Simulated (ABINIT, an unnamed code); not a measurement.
# Quasiparticle gap of Al3BC (P6_3/mmc) in ABINIT, part 3 of 3

Aim: the G0W0 gap of Al3BC (P6_3/mmc) on PBEsol, step by step.

ABINIT 10.8.3; PBEsol and many-body steps on it, plane waves. Known limits of the many-body steps: not at the basis limit; coarse k mesh.

So far. Step 3 (Bands along the symmetry lines): The gap is 0.371 eV, as in the run before at this level. Step 4 (Empty states on the mesh, 3×3×1 mesh, 81 bands): On this mesh the gap is 1.055 eV. The earlier step found 0.371 eV, so this mesh misses an edge.

## Step 5: Screening, 3×3×1 mesh, 75 bands, screening to 98 eV

The RPA dielectric matrix is built and inverted for each q.

This step: RPA screening on PBEsol, plane waves, norm-conserving pseudopotentials.

The input, run.abi:

```
acell 3*1.0 Angstrom
rprim 
  3.481176662135 0.000000000017 0.000000000000
  -1.740588331082 3.014787424462 0.000000000000
  0.000000000000 0.000000000000 11.468372060000
ntypat 3
znucl 13 5 6
natom 10
typat 1 1 1 1 1 1 2 2 3 3
xred 
  0.666666666667 0.333333333333 0.924244960000
  0.333333333333 0.666666666667 0.075755040000
  0.333333333333 0.666666666667 0.424244960000
  0.666666666667 0.333333333333 0.575755040000
  0.000000000000 0.000000000000 0.750000000000
  0.000000000000 0.000000000000 0.250000000000
  0.000000000000 0.000000000000 0.000000000000
  0.000000000000 0.000000000000 0.500000000000
  0.333333333333 0.666666666667 0.250000000000
  0.666666666667 0.333333333333 0.750000000000
pp_dirpath "pseudos"
pseudos "Al.upf, B.upf, C.upf"
ecut 37
ngkpt 3 3 1
nshiftk 1
shiftk 0 0 0
kptopt 1
chksymbreak 0
istwfk *1
occopt 1
irdwfk 1
optdriver 3
nband 75
ecuteps 3.6
inclvkb 2
awtr 1
symchi 1
indata_prefix "in"
outdata_prefix "out"
tmpdata_prefix "tmp"
```

Command:

```sh
$ OMP_NUM_THREADS=1 mpirun -n 4 abinit run.abi > log
```

Numbers of over 12 decimals in the logs are rounded to 6 here.

Log:

```text
.Version 10.8.3 of ABINIT. v10.8.2 released Aug 2026.

 Symmetries : space group P6_3/m m c (#194); Bravais hP (primitive hexag.)
[... echo of the input left out ...]
== DATASET  1 ==================================================================
-   mpi_nproc: 4, omp_nthreads: 1 (-1 if OMP is not activated)

--- !DatasetInfo
iteration_state: {dtset: 1, }
dimensions: {natom: 10, nkpt: 3, mband: 75, nsppol: 1, nspinor: 1, nspden: 1, mpw: 8811, }
cutoff_energies: {ecut:  37.0, pawecutdg:  -1.0, }
electrons: {nelect:   3.20000000E+01, charge:   0.00000000E+00, occopt:   1.00000000E+00, tsmear:   1.00000000E-02, }

 SCREENING: Calculation of the susceptibility and dielectric matrices

 Based on a program developped by R.W. Godby, V. Olevano, G. Onida, and L. Reining.
 Incorporated in ABINIT by V. Olevano, G.-M. Rignanese, and M. Torrent.
.Using double precision arithmetic ; gwpc =  8

[... cell and pseudopotentials left out ...]
--------------------------------------------------------------------------------

 ==== K-mesh for the wavefunctions ====
 Number of points in the irreducible wedge :     3
[... list of points left out ...]
 Together with 24 symmetry operations and time-reversal symmetry
 yields     9 points in the full Brillouin Zone.

 ==== Q-mesh for the screening function ====
 Number of points in the irreducible wedge :     3
[... list of points left out ...]
 Together with 24 symmetry operations and time-reversal symmetry
 yields     9 points in the full Brillouin Zone.

 setmesh: FFT mesh size selected  =    24x   24x   80
          total number of points  =        46080

 vcoul_init : cutoff-mode = AUXILIARY_FUNCTION
 q-points for optical limit:   1
     1)      0.000010    0.000020    0.000030

- screening: taking advantage of time-reversal symmetry
- Maximum band index for partially occupied states nbvw = 16
- Remaining bands to be divided among processors   nbcw = 59
- Number of bands treated by each node ~14

 Number of electrons calculated from density =   32.0000; Expected =   32.0000
 average of density, n =  0.039398
 r_s =    1.8231
 omega_plasma =   19.1465 [eV]

 calculating chi0 at frequencies [eV] :
  1    0.000000E+00    0.000000E+00
  2    0.000000E+00    1.914653E+01

--------------------------------------------------------------------------------
  q-point number  1        q = ( 0.000000, 0.000000, 0.000000) [r.l.u.]
--------------------------------------------------------------------------------
[... chi0 elements left out ...]
 For q-point:  0.000010 0.000020 0.000030
  dielectric constant =  17.8736
  dielectric constant without local fields =  19.7959

  Average fulfillment of the sum rule on Im[epsilon] for q-point    1 :     68.79  [%]
[... wings left out ...]
  q-point number  2        q = ( 0.333333, 0.000000, 0.000000) [r.l.u.]
--------------------------------------------------------------------------------
[... chi0 elements left out ...]
  Average fulfillment of the sum rule on Im[epsilon] for q-point    2 :     65.38  [%]

 [... 1 further q-points ...]
```

Numbers from this step:

```
ε∞ with local fields, on this mesh, along the program's q direction : 17.87
the same without local fields                                       : 19.80
plasma frequency                                                    : 19.15 eV
plane waves in the screening matrix                                 : 265
```

Local fields lower ε∞ by 10 %. On a Γ-centred mesh this coarse the value itself is usually too large, while a short band sum pulls it down.

## Step 6: Self-energy, 3×3×1 mesh, 75 bands, screening to 98 eV

The self-energy is evaluated for the states that the input lists, and the levels follow from it, in one-shot runs by the linearised quasiparticle equation.

This step: G0W0 on PBEsol, plane waves, norm-conserving pseudopotentials.

Edit run.abi of step 5 so:

```diff
@@ -31,8 +31,17 @@
 irdwfk 1
-optdriver 3
+optdriver 4
 nband 75
+gwcalctyp 0
+ecutsigx 37
+symsigma 1
+nkptgw 2
+kptgw 
+  0.0000000000 0.0000000000 0.0000000000
+  0.3333333333 0.0000000000 0.0000000000
+bdgw 
+  15 18
+  15 18
 ecuteps 3.6
-inclvkb 2
-awtr 1
-symchi 1
+irdscr 1
+ppmodel 1
 indata_prefix "in"
```

Log:

```text
.Version 10.8.3 of ABINIT. v10.8.2 released Aug 2026.

 Symmetries : space group P6_3/m m c (#194); Bravais hP (primitive hexag.)
[... echo of the input left out ...]
== DATASET  1 ==================================================================
-   mpi_nproc: 4, omp_nthreads: 1 (-1 if OMP is not activated)

--- !DatasetInfo
iteration_state: {dtset: 1, }
dimensions: {natom: 10, nkpt: 3, mband: 75, nsppol: 1, nspinor: 1, nspden: 1, mpw: 8811, }
cutoff_energies: {ecut:  37.0, pawecutdg:  -1.0, }
electrons: {nelect:   3.20000000E+01, charge:   0.00000000E+00, occopt:   1.00000000E+00, tsmear:   1.00000000E-02, }

 SIGMA: Calculation of the GW corrections

 Based on a program developped by R.W. Godby, V. Olevano, G. Onida, and L. Reining.
 Incorporated in ABINIT by V. Olevano, G.-M. Rignanese, and M. Torrent.
.Using double precision arithmetic ; gwpc =  8

[... cell and pseudopotentials left out ...]
--------------------------------------------------------------------------------

 ==== K-mesh for the wavefunctions ====
 Number of points in the irreducible wedge :     3
[... list of points left out ...]
 Together with 24 symmetry operations and time-reversal symmetry
 yields     9 points in the full Brillouin Zone.

 ==== Q-mesh for screening function ====
 Number of points in the irreducible wedge :     3
[... list of points left out ...]
 Together with 24 symmetry operations and time-reversal symmetry
 yields     9 points in the full Brillouin Zone.

 vcoul_init : cutoff-mode = AUXILIARY_FUNCTION
 q-points for optical limit:   1
     1)      0.000010    0.000020    0.000030
 setmesh: FFT mesh size selected  =    32x   32x  120
          total number of points  =       122880

 Number of electrons calculated from density =   32.0000; Expected =   32.0000
 average of density, n =  0.039398
 r_s =    1.8231
 omega_plasma =   19.1465 [eV]

 === KS Band Gaps ===
  >>>> For spin  1
   Minimum direct gap =   1.6099 [eV], located at k-point      :   0.0000  0.0000  0.0000
   Fundamental gap    =   1.0547 [eV], Top of valence bands at :   0.0000  0.0000  0.0000
                                       Bottom of conduction at :   0.3333  0.0000  0.0000
 SIGMA fundamental parameters:
 PLASMON POLE MODEL  1
 number of plane-waves for SigmaX                 8657
 number of plane-waves for SigmaC and W            265
 number of plane-waves for wavefunctions          8657
 number of bands                                    75
 number of independent spin polarizations            1
 number of spinorial components                      1
 number of k-points in IBZ                           3
 number of q-points in IBZ                           3
 number of symmetry operations                      24
 number of k-points in BZ                            9
 number of q-points in BZ                            9
 number of frequencies for dSigma/dE                 9
 frequency step for dSigma/dE [eV]                0.25
 number of omega for Sigma on real axis              0
 max omega for Sigma on real axis  [eV]           0.00
 zcut for avoiding poles [eV]                     0.10

 EPSILON^-1 parameters (SCR file):
 dimension of the eps^-1 matrix on file            265
 dimension of the eps^-1 matrix used               265
 number of plane-waves for wavefunctions          8657
 number of bands                                    75
 number of q-points in IBZ                           3
 number of frequencies                               2
 number of real frequencies                          1
 number of imag frequencies                          1

 matrix elements of self-energy operator (all in [eV])

 Perturbative Calculation

--- !SelfEnergy_ee
iteration_state: {dtset: 1, }
kpoint     : [   0.000,    0.000,    0.000, ]
spin       : 1
KS_gap     :    1.610
QP_gap     :    2.018
Delta_QP_KS:    0.408
data: !SigmaeeData |
     Band     E0 <VxcDFT>   SigX SigC(E0)      Z dSigC/dE  Sig(E)    E-E0       E
       15   7.988 -12.145 -14.221   2.427   0.777  -0.288 -11.872   0.272   8.260
       16   7.988 -12.145 -14.221   2.427   0.777  -0.288 -11.872   0.272   8.260
       17   9.598 -11.093  -6.567  -3.663   0.788  -0.270 -10.413   0.680  10.278
       18  11.460 -10.660  -5.447  -4.261   0.788  -0.270  -9.910   0.750  12.210

--- !SelfEnergy_ee
iteration_state: {dtset: 1, }
kpoint     : [   0.333,    0.000,    0.000, ]
spin       : 1
KS_gap     :    2.266
QP_gap     :    2.715
Delta_QP_KS:    0.448
data: !SigmaeeData |
     Band     E0 <VxcDFT>   SigX SigC(E0)      Z dSigC/dE  Sig(E)    E-E0       E
       15   6.252 -11.848 -13.935   2.372   0.777  -0.287 -11.627   0.221   6.472
       16   6.776 -12.244 -14.848   2.819   0.772  -0.295 -12.078   0.167   6.943
       17   9.042  -9.659  -5.304  -3.584   0.799  -0.252  -9.043   0.615   9.658
       18   9.511  -9.906  -5.623  -3.502   0.796  -0.256  -9.284   0.622  10.133

== END DATASET(S) ==============================================================
================================================================================

 -outvars: echo values of variables after computation  --------
           etotal      0.0000000000E+00
            nband          75
             nkpt           3
          spgroup         194
 [... the other variables as echoed above ...]

 Calculation completed.
```

Numbers from this step:

```yaml
g0w0_gap_on_the_points_computed: 1.398 eV
starting_gap_on_the_mesh: 1.055 eV
k_of_the_valence_top: 0, 0, 0
k_of_the_conduction_bottom: 0.3333, 0, 0
z_at_the_valence_top: 0.777
z_at_the_conduction_bottom: 0.799
least_direct_g0w0_gap_on_the_computed_points: 2.018 eV
```

The gap on the mesh goes from 1.05 eV to 1.40 eV, a correction of +0.34 eV. The start differs from the 0.37 eV found before because the two sample other k points.

Limits: finite bands, cutoff and mesh; coarse k mesh. v1 is the top filled band, c1 the lowest empty one. Levels before and after the correction, in eV, zero at the valence-band top of each column:

```
           conduction bottom  valence top
Kohn-Sham               1.05         0.00
     G0W0               1.40         0.00
```

```
                    level  energy (eV)
Kohn-Sham         Γ v2-v1        0.000
Kohn-Sham            Γ c1        1.610
Kohn-Sham            Γ c2        3.472
Kohn-Sham  (0.333 0 0) v2       -1.736
Kohn-Sham  (0.333 0 0) v1       -1.211
Kohn-Sham  (0.333 0 0) c1        1.055
Kohn-Sham  (0.333 0 0) c2        1.524
     G0W0         Γ v2-v1        0.000
     G0W0            Γ c1        2.018
     G0W0            Γ c2        3.950
     G0W0  (0.333 0 0) v2       -1.788
     G0W0  (0.333 0 0) v1       -1.317
     G0W0  (0.333 0 0) c1        1.398
     G0W0  (0.333 0 0) c2        1.873
```

## Step 8: Summary of results

```
PBEsol gap                           : 0.37 eV, indirect
G0W0 gap on the mesh                 : 1.40 eV
G0W0 gap over the zone (rigid shift) : 0.71 eV
GW settings                          : 3×3×1 mesh, 75 bands, screening to 98 eV, Godby-Needs plasmon pole
known limits                         : not at the basis limit; coarse k mesh
```

In words: G0W0 moves the gap on the mesh from 1.05 eV to 1.40 eV (+0.34 eV), with Z of 0.78 and 0.80 at the edges. The mesh misses the band edges by 0.68 eV in all; a rigid shift gives 0.71 eV for the zone. Local fields lower the RPA ε∞ on this mesh from 19.80 to 17.87; a Γ-centred mesh this coarse tends to raise both, most where the direct gap is narrow, while a short band sum lowers them. Only 2 of the mesh's irreducible points were corrected, so a valley elsewhere could overtake. Bands and cutoff are finite, so the gap is not at the basis limit. The miss can reach some tenths of an eV and take either sign; the mesh is an error of its own. In the G0W0 run levels were corrected at 2 k points alone, so a gap called «on the mesh» is the least over those, and an edge elsewhere would be missed. A denser mesh or path gives a starting gap of 0.37 eV: the GW mesh misses a band edge, so its gaps are not the fundamental one. The 3×3×1 mesh is coarse for this cell, which bears on the long-range parts of exchange and screening.

[Paths, hosts, dates, memory and timing lines, banners, echoed tables and standing remarks are left out of the program output.]

[Logs are printed without paths, hosts, clocks, repeated set-up lines and the standing remarks that a program may print on its own settings, such as how far it seeks lower states.]

[Runs of the session that timed out or met a known fault of the program may be left out.]

[Hosts, paths, dates, database ids (printed as entryN), source tags and the programs' standing remarks are cut or masked in the printed files.]

[G0W0 gaps are taken among the corrected bands and points alone; a level outside them can change the order at an edge.]

[Where the unnamed code stands beside ABINIT at settings called matched, ABINIT's density can come from a denser mesh and the files from another edition; pairs whose starting gaps differed by over 0.03 eV were left out, so agreement reads better than it is.]
